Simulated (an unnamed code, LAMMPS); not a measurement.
**Site preference of Ge in place of Si in glassy 65SiO2-8Al2O3-28SrO (mol %) (115 atoms)**

At which site of glassy 65SiO2-8Al2O3-28SrO (mol %) (115 atoms) does Ge in place of Si cost least, and what about the site decides it?

Main program and level: unnamed code; Kohn-Sham DFT, PBE, PAW (set soft_1), plane waves.

## (1) Starting point

The cell holds 115 atoms: 26 Si, 6 Al, 11 Sr and 72 O. Cell: a = 11.727 Å, b = 11.727 Å, c = 11.727 Å, α = 90.0°, β = 90.0°, γ = 90.0°. 115 atoms (26 Si, 6 Al, 11 Sr, 72 O) placed at random at 2.97 g/cm³, melted at 4000 K for 10 ps at fixed volume with the Morse and Coulomb pair potential with partial charges (Pedone, Malavasi, Menziani, Cormack and Segre, J. Phys. Chem. B 110, 11780 (2006)). Quenched from 4000 K to 300 K at 20 K/ps and fixed volume, held 10 ps at zero pressure.

Limits known from the start: The quench rate of 20 K/ps is many orders above laboratory rates, so the cell is likely richer in defects and strain than a real sample. The starting topology of bonds comes from the classical model, and needn't be the one that DFT or experiment would give. Only the Γ point is sampled, in a cell whose shortest periodic width is 12 Å.

## (2) Single point at the start

The forces at the start show how far the geometry lies from a minimum of this functional.

input.yaml

```yaml
crystal:
  lattice:
    - [11.72738, 0.0, 0.0]
    - [0.0, 11.72738, 0.0]
    - [0.0, 0.0, 11.72738]
  atoms:
    - { symbol: Si, position: [0.30848, 0.20424, 0.3102] }
    - { symbol: Si, position: [0.91154, 0.84568, 0.91059] }
    - { symbol: Si, position: [0.14627, 0.07431, 0.45896] }
    - { symbol: Si, position: [0.91141, 0.43294, 0.84773] }
    - { symbol: Si, position: [0.18844, 0.20405, 0.92365] }
    - { symbol: Si, position: [0.3067, 0.4072, 0.64553] }
    - { symbol: Si, position: [0.56321, 0.26616, 0.34647] }
    - { symbol: Si, position: [0.74481, 0.11149, 0.47983] }
    - { symbol: Si, position: [0.57938, 0.92304, 0.23825] }
    - { symbol: Si, position: [0.69216, 0.68192, 0.54288] }
    - { symbol: Si, position: [0.55058, 0.91621, 0.50186] }
    - { symbol: Si, position: [0.53991, 0.35254, 0.72294] }
    - { symbol: Si, position: [0.796, 0.30467, 0.64666] }
    - { symbol: Si, position: [0.09046, 0.87981, 0.30031] }
    - { symbol: Si, position: [0.42809, 0.88328, 0.82321] }
    - { symbol: Si, position: [0.44407, 0.14175, 0.86691] }
    - { symbol: Si, position: [0.37677, 0.84359, 0.08071] }
    - { symbol: Si, position: [0.55969, 0.50597, 0.95211] }
    - { symbol: Si, position: [0.54903, 0.52824, 0.37581] }
    - { symbol: Si, position: [0.32714, 0.57837, 0.05491] }
    - { symbol: Si, position: [0.19923, 0.43942, 0.2371] }
    - { symbol: Si, position: [0.69132, 0.33611, 0.11976] }
    - { symbol: Si, position: [0.16284, 0.55889, 0.46973] }
    - { symbol: Si, position: [0.19435, 0.04603, 0.12937] }
    - { symbol: Si, position: [0.94797, 0.20641, 0.32002] }
    - { symbol: Si, position: [0.63348, 0.09714, 0.03535] }
    - { symbol: Al, position: [0.13444, 0.21435, 0.66525] }
    - { symbol: Al, position: [0.94214, 0.42941, 0.11033] }
    - { symbol: Al, position: [0.87886, 0.85976, 0.4884] }
    - { symbol: Al, position: [0.72751, 0.66148, 0.82263] }
    - { symbol: Al, position: [0.97782, 0.37927, 0.50374] }
    - { symbol: Al, position: [0.18011, 0.46223, 0.87912] }
    - { symbol: Sr, position: [0.37004, 0.69894, 0.6222] }
    - { symbol: Sr, position: [0.32325, 0.77103, 0.37817] }
    - { symbol: Sr, position: [0.00919, 0.66138, 0.68386] }
    - { symbol: Sr, position: [0.07615, 0.70415, 0.07335] }
    - { symbol: Sr, position: [0.09963, 0.94026, 0.75088] }
    - { symbol: Sr, position: [0.84824, 0.98698, 0.1938] }
    - { symbol: Sr, position: [0.39217, 0.10667, 0.59466] }
    - { symbol: Sr, position: [0.71413, 0.95553, 0.76067] }
    - { symbol: Sr, position: [0.74161, 0.68584, 0.11284] }
    - { symbol: Sr, position: [0.91452, 0.16051, 0.97263] }
    - { symbol: Sr, position: [0.82884, 0.53733, 0.34724] }
    - { symbol: O, position: [0.82426, 0.15436, 0.37264] }
    - { symbol: O, position: [0.86312, 0.33614, 0.76567] }
    - { symbol: O, position: [0.90084, 0.83693, 0.04022] }
    - { symbol: O, position: [0.60751, 0.79418, 0.51871] }
    - { symbol: O, position: [0.63389, 0.62256, 0.9297] }
    - { symbol: O, position: [0.11924, 0.17446, 0.80664] }
    - { symbol: O, position: [0.05086, 0.28967, 0.58278] }
    - { symbol: O, position: [0.21783, 0.56562, 0.97199] }
    - { symbol: O, position: [0.96313, 0.33122, 0.36201] }
    - { symbol: O, position: [0.14954, 0.07997, 0.5925] }
    - { symbol: O, position: [0.44016, 0.20575, 0.32487] }
    - { symbol: O, position: [0.82725, 0.53796, 0.83788] }
    - { symbol: O, position: [0.63186, 0.28937, 0.22935] }
    - { symbol: O, position: [0.2589, 0.13551, 0.19998] }
    - { symbol: O, position: [0.08449, 0.41706, 0.17273] }
    - { symbol: O, position: [0.02938, 0.52367, 0.50822] }
    - { symbol: O, position: [0.45392, 0.0179, 0.79874] }
    - { symbol: O, position: [0.13672, 0.11865, 0.02105] }
    - { symbol: O, position: [0.29885, 0.4938, 0.16156] }
    - { symbol: O, position: [0.46064, 0.86968, 0.1879] }
    - { symbol: O, position: [0.279, 0.94674, 0.08567] }
    - { symbol: O, position: [0.8091, 0.38788, 0.16286] }
    - { symbol: O, position: [0.44668, 0.39714, 0.63646] }
    - { symbol: O, position: [0.03596, 0.12406, 0.39096] }
    - { symbol: O, position: [0.55088, 0.43837, 0.82835] }
    - { symbol: O, position: [0.24591, 0.47036, 0.5515] }
    - { symbol: O, position: [0.48003, 0.23463, 0.77952] }
    - { symbol: O, position: [0.44416, 0.86406, 0.96626] }
    - { symbol: O, position: [0.93003, 0.97327, 0.87081] }
    - { symbol: O, position: [0.5025, 0.7988, 0.75466] }
    - { symbol: O, position: [0.95588, 0.87228, 0.61092] }
    - { symbol: O, position: [0.92294, 0.38288, 0.97452] }
    - { symbol: O, position: [0.17109, 0.9527, 0.39764] }
    - { symbol: O, position: [0.94014, 0.17329, 0.18884] }
    - { symbol: O, position: [0.59442, 0.01338, 0.59272] }
    [... 31 atom lines left out ...]
    - { symbol: O, position: [0.04434, 0.47465, 0.81285] }
    - { symbol: O, position: [0.40985, 0.9038, 0.52351] }
    - { symbol: O, position: [0.66084, 0.32794, 0.67369] }
    - { symbol: O, position: [0.26352, 0.28148, 0.65371] }
    - { symbol: O, position: [0.27851, 0.46578, 0.76825] }
    - { symbol: O, position: [0.78078, 0.97771, 0.47567] }
kpoints:
  mp_grid: { grid: [1, 1, 1] }
hamiltonian:
  xc: pbe
  pseudopotentials: { kind: paw, paw: { folder: soft_1 } }
scf:
  occupations: { method: fixed }
output:
  forces: true
```

The run is started by

```console
> dft run input.yaml --threads 4 --pin off --max-ram 8192MiB --backend cpu --events-out ev --progress --plain --runs-dir out
```

Numbers of over 12 decimals in the logs are rounded to 6 here.

Output:

```text
[...]
Pseudopotentials: kind: paw
Pseudopotential: Si, paw, valence charge 4, recommended cutoff 420 eV (normal), soft_1/Si.paw
Pseudopotential: Al, paw, valence charge 3, recommended cutoff 420 eV (normal), soft_1/Al.paw
Pseudopotential: Sr, paw, valence charge 10, recommended cutoff 420 eV (normal), soft_1/Sr.paw
Pseudopotential: O, paw, valence charge 6, recommended cutoff 420 eV (normal), soft_1/O.paw
[... 5 lines on functional and potentials left out ...]
Crystal: 115 atoms, lattice volume = 1612.883 Å³
Basis set: ecut = 420 eV, 31463 PW (Γ), exchange–correlation on 160×160×160 points (8 copies of the dense FFT grid, shifted against one another)
Bands: 447, of which v1, the nominal top of the filled ones, is band 332 counted from 1 (331 counted from 0)
Symmetry: 1 space group operations
Space group: P1 (ITA 1), of the structure as read, at distance tolerance 1.2e-4 Å
k-points: 1
[... 9 lines on functional and potentials left out ...]
Initial density: superposition of atomic densities (chi_scale 0.1, normalization cell, long waves 76 % of neutral atoms (reshape's long-wave potential 1.76 eV rms, cloud 2.61 Å wide))
Initial wavefunctions: pseudopotential atomic-orbital guess
[...]
SCF iter   1: F=—  HF=-99792.185950 eV  |F-HF|=—  |Δ(HF+E_count)|=         —  Δρ=9.75e-2  dr2=1.80e2  ethr=3.10e-3  ⟨swp⟩=8.0  Hψ=1614  notcnv=0  defer=112
preconditioner: auto → Resta (q_TF=auto, 2.353 Å⁻¹)  ε∞=3.0  [insulator: Δε(μ)=2.759 eV  Ē_g=16.399 eV  n_scr=364 (ndim 8)  ℏωp=23.4 eV  f_vac=0.021  ε∞_Penn≈3.0]
SCF iter   2: F=—  HF=-99744.499386 eV  |F-HF|=—  |Δ(HF+E_count)|=    4.77e1  Δρ=4.05e-2  dr2=2.95e1  ethr=3.10e-3  ⟨swp⟩=4.0  Hψ=1013  notcnv=0  defer=112
SCF iter   3: F=—  HF=-99737.431274 eV  |F-HF|=—  |Δ(HF+E_count)|=    7.07e0  Δρ=1.72e-2  dr2=7.61e0  ethr=3.10e-3  ⟨swp⟩=4.0  Hψ=710  notcnv=0  defer=100
automatic band count: iteration 3 solves 435 bands in place of 447: the levels show a gap, and the empty bands left out lie too high to hold charge; the band table lists the bands solved (type scf.n_extra_bands for more)
SCF iter   4: F=—  HF=-99735.996232 eV  |F-HF|=—  |Δ(HF+E_count)|=    1.44e0  Δρ=7.49e-3  dr2=7.49e-1  ethr=1.15e-3  ⟨swp⟩=4.0  Hψ=1062  notcnv=0  defer=101
SCF iter   5: F=—  HF=-99736.006248 eV  |F-HF|=—  |Δ(HF+E_count)|=   1.00e-2  Δρ=3.68e-3  dr2=2.04e-1  ethr=1.13e-4  ⟨swp⟩=3.0  Hψ=702  notcnv=0  defer=101
[...]
SCF iter  12: F=—  HF=-99736.037126 eV  |F-HF|=—  |Δ(HF+E_count)|=   2.57e-7  Δρ=3.37e-6  dr2=1.98e-7  ethr=1.18e-9  ⟨swp⟩=2.0  Hψ=593  notcnv=0  defer=101
SCF iter  13: F=-99736.037126 eV  HF=-99736.037126 eV  |F-HF|=1.70e-8  |Δ(HF+E_count)|=   2.31e-7  Δρ=2.52e-6  dr2=8.23e-8  ethr=1.51e-11  ⟨swp⟩=5.0  Hψ=1481  notcnv=0
SCF 1 converged in 13 iterations: F = -99736.037126 eV  dr2 = 8.23e-8
[...]
SCF converged after 13 iterations
Free energy (F): -99736.037126 eV
Harris-Foulkes:  -99736.037126 eV  (|F-HF|=1.70e-8)
Internal energy: -99736.037126 eV  (E = F + TS)
E sigma→0 (E₀):  -99736.037126 eV
Fermi energy:    4.923061 eV
--- Per-component energies (eV) ---
[...]
Σ components = -99736.037126   (vs F -99736.037126, Δ=0.00e0)
--- Forces (eV/Å), atoms counted from 1 ---
  atom   1  Si    -2.16945159     0.28906488    -1.24235022
  atom   2  Si    -0.45594345    -1.36953628    -2.43986950
  atom   3  Si    -2.00211798    -0.01769051    -3.10481306
  atom   4  Si     1.66431661     2.39272032     0.23248130
[...]
atom 115  O     -0.06285025    -0.71983346     0.22153733
  max |Σ_I F_I| component: 1.56e-4 eV/Å
```

It took 24 s on 4 threads of Arm Neoverse V1, shared host; peak memory 2 GiB.

The r.m.s. force at the start is 1.4 eV/Å.

## (3) Relaxation

With the cell held, the atoms are moved downhill towards a nearby minimum.

input.yaml

```yaml
crystal:
  lattice:
    - [11.72738, 0.0, 0.0]
    - [0.0, 11.72738, 0.0]
    - [0.0, 0.0, 11.72738]
  atoms:
    [... the 115 atom lines of step 2 ...]
kpoints:
  mp_grid: { grid: [1, 1, 1] }
hamiltonian:
  xc: pbe
  pseudopotentials: { kind: paw, paw: { folder: soft_1 } }
scf:
  occupations: { method: fixed }
output:
  forces: true
relax:
  f_tol: 0.05
  max_steps: 120
```

Output:

```text
[...]
Crystal: 115 atoms, lattice volume = 1612.883 Å³
Basis set: ecut = 420 eV, 31463 PW (Γ), exchange–correlation on 160×160×160 points (8 copies of the dense FFT grid, shifted against one another)
Bands: 447, of which v1, the nominal top of the filled ones, is band 332 counted from 1 (331 counted from 0)
Symmetry: 1 space group operations
[...]
k-points: 1
[...]
SCF iter   1: F=—  HF=-99792.185957 eV  |F-HF|=—  |Δ(HF+E_count)|=         —  Δρ=9.75e-2  dr2=1.80e2  ethr=3.10e-3  ⟨swp⟩=8.0  Hψ=1614  notcnv=0  defer=112
[...]
SCF iter   5: F=—  HF=-99736.006283 eV  |F-HF|=—  |Δ(HF+E_count)|=   1.00e-2  Δρ=3.68e-3  dr2=2.04e-1  ethr=1.13e-4  ⟨swp⟩=3.0  Hψ=702  notcnv=0  defer=101
[...]
SCF iter   9: F=—  HF=-99736.037062 eV  |F-HF|=—  |Δ(HF+E_count)|=   3.53e-4  Δρ=7.29e-5  dr2=7.91e-5  ethr=6.29e-8  ⟨swp⟩=2.0  Hψ=660  notcnv=0  defer=101
SCF iter  10: F=-99736.037122 eV  HF=-99736.037111 eV  |F-HF|=1.13e-5  |Δ(HF+E_count)|=   4.85e-5  Δρ=2.32e-5  dr2=1.05e-5  ethr=9.41e-9  ⟨swp⟩=5.0  Hψ=1321  notcnv=0
SCF 1 converged in 10 iterations: F = -99736.037122 eV  dr2 = 1.05e-5
[...]
relax step   1: F+E_penalty+E_count = -99736.03712218 eV  Δ(F+E_penalty+E_count) = +0.000e0 eV  max|allowed force component| = 5.314e0 eV/Å  Δτ_max = 0.0000 Å  (10 SCF iters, dr2 threshold 6.25e-5 eV, accepted)
[... from here on, the SCF cycles and remarks between the steps are left out ...]
relax step   2: F+E_penalty+E_count = -99741.05742683 eV  Δ(F+E_penalty+E_count) = -5.020e0 eV  max|allowed force component| = 3.320e0 eV/Å  Δτ_max = 0.1992 Å  (7 SCF iters, dr2 threshold 1.00e-4 eV, accepted)
relax step   3: F+E_penalty+E_count = -99744.65284080 eV  Δ(F+E_penalty+E_count) = -3.595e0 eV  max|allowed force component| = 1.094e0 eV/Å  Δτ_max = 0.1948 Å  (7 SCF iters, dr2 threshold 1.00e-4 eV, accepted)
relax step   4: F+E_penalty+E_count = -99745.30450909 eV  Δ(F+E_penalty+E_count) = -6.517e-1 eV  max|allowed force component| = 7.247e-1 eV/Å  Δτ_max = 0.1931 Å  (6 SCF iters, dr2 threshold 1.00e-4 eV, accepted)
relax step   5: F+E_penalty+E_count = -99745.96928896 eV  Δ(F+E_penalty+E_count) = -6.648e-1 eV  max|allowed force component| = 3.715e-1 eV/Å  Δτ_max = 0.2000 Å  (7 SCF iters, dr2 threshold 5.70e-5 eV, accepted)
relax step   6: F+E_penalty+E_count = -99746.25762842 eV  Δ(F+E_penalty+E_count) = -2.883e-1 eV  max|allowed force component| = 2.509e-1 eV/Å  Δτ_max = 0.2000 Å  (7 SCF iters, dr2 threshold 3.63e-5 eV, accepted)
relax step   7: F+E_penalty+E_count = -99746.44707995 eV  Δ(F+E_penalty+E_count) = -1.895e-1 eV  max|allowed force component| = 1.519e-1 eV/Å  Δτ_max = 0.2000 Å  (7 SCF iters, dr2 threshold 1.65e-5 eV, accepted)
relax step   8: F+E_penalty+E_count = -99746.55731658 eV  Δ(F+E_penalty+E_count) = -1.102e-1 eV  max|allowed force component| = 1.012e-1 eV/Å  Δτ_max = 0.2000 Å  (7 SCF iters, dr2 threshold 8.46e-6 eV, accepted)
relax step   9: F+E_penalty+E_count = -99746.58220480 eV  Δ(F+E_penalty+E_count) = -2.489e-2 eV  max|allowed force component| = 1.897e-1 eV/Å  Δτ_max = 0.1088 Å  (8 SCF iters, dr2 threshold 3.75e-6 eV, accepted)
relax step  10: F+E_penalty+E_count = -99746.62005915 eV  Δ(F+E_penalty+E_count) = -3.785e-2 eV  max|allowed force component| = 1.834e-1 eV/Å  Δτ_max = 0.2000 Å  (7 SCF iters, dr2 threshold 1.60e-5 eV, accepted)
relax step  11: F+E_penalty+E_count = -99746.64001241 eV  Δ(F+E_penalty+E_count) = -1.995e-2 eV  max|allowed force component| = 1.798e-1 eV/Å  Δτ_max = 0.0977 Å  (6 SCF iters, dr2 threshold 3.14e-5 eV, accepted)
relax step  12: F+E_penalty+E_count = -99746.67758792 eV  Δ(F+E_penalty+E_count) = -3.758e-2 eV  max|allowed force component| = 1.470e-1 eV/Å  Δτ_max = 0.2000 Å  (7 SCF iters, dr2 threshold 3.02e-5 eV, accepted)
relax step  13: F+E_penalty+E_count = -99746.69361003 eV  Δ(F+E_penalty+E_count) = -1.602e-2 eV  max|allowed force component| = 9.505e-2 eV/Å  Δτ_max = 0.0386 Å  (6 SCF iters, dr2 threshold 1.45e-5 eV, accepted)
relax step  14: F+E_penalty+E_count = -99746.68996592 eV  Δ(F+E_penalty+E_count) = +3.644e-3 eV  max|allowed force component| = 1.044e-1 eV/Å  Δτ_max = 0.2000 Å  (8 SCF iters, dr2 threshold 3.77e-6 eV, rejected (line search))
relax step  15: F+E_penalty+E_count = -99746.71694927 eV  Δ(F+E_penalty+E_count) = -2.334e-2 eV  max|allowed force component| = 5.825e-2 eV/Å  Δτ_max = 0.1000 Å  (9 SCF iters, accepted)
relax step  16: F+E_penalty+E_count = -99746.69214711 eV  Δ(F+E_penalty+E_count) = +2.480e-2 eV  max|allowed force component| = 1.899e-1 eV/Å  Δτ_max = 0.1000 Å  (10 SCF iters, rejected (line search))
relax step  17: F+E_penalty+E_count = -99746.71579360 eV  Δ(F+E_penalty+E_count) = +1.156e-3 eV  max|allowed force component| = 1.099e-1 eV/Å  Δτ_max = 0.0307 Å  (9 SCF iters, rejected (line search))
relax step  18: F+E_penalty+E_count = -99746.72196142 eV  Δ(F+E_penalty+E_count) = -5.012e-3 eV  max|allowed force component| = 1.291e-2 eV/Å  Δτ_max = 0.0153 Å  (8 SCF iters, accepted)
SCF converged after 8 iterations
Free energy (F): -99746.721961 eV
[...]
Internal energy: -99746.721961 eV  (E = F + TS)
E sigma→0 (E₀):  -99746.721961 eV
Fermi energy:    4.411041 eV
[...]
Σ components = -99746.721961   (vs F -99746.721961, Δ=0.00e0)
--- Forces (eV/Å), atoms counted from 1 ---
  atom   1  Si    -0.00559799    -0.00117266    -0.00081566
  atom   2  Si     0.00669204     0.00038977     0.00647430
  atom   3  Si     0.00554924     0.00207791    -0.00246848
  atom   4  Si     0.00610119     0.00048918     0.00516980
[...]
atom 115  O     -0.00046819     0.00689564    -0.00631908
  max |Σ_I F_I| component: 1.10e-4 eV/Å
--- Relaxed structure (18 steps of the walk, 15 accepted, 0 SCFs on fresh bases) ---
  F+E_penalty+E_count = -99746.72196142 eV   max|allowed force component| = 1.291e-2 eV/Å
  atoms:
    - { symbol: Si, position: [0.307733, 0.201395, 0.308207] }
    - { symbol: Si, position: [0.904071, 0.847376, 0.913811] }
    - { symbol: Si, position: [0.146132, 0.073810, 0.453786] }
    - { symbol: Si, position: [0.919199, 0.437752, 0.843934] }
[...]
- { symbol: O, position: [0.781344, 0.987950, 0.508092] }
```

It took 4.6 min on 4 threads; peak memory 2 GiB.

The relaxation converged after 18 steps, 10.7 eV below its start, with a largest force component of 0.013 eV/Å.

(Part 1 of 3 ends here.)

[Logs are printed without paths, hosts, clocks, repeated set-up lines and the standing remarks that a program may print on its own settings, such as how far it seeks lower states.]

[Hosts, paths, dates, database ids (printed as entryN), source tags and the programs' standing remarks are cut or masked in the printed files.]
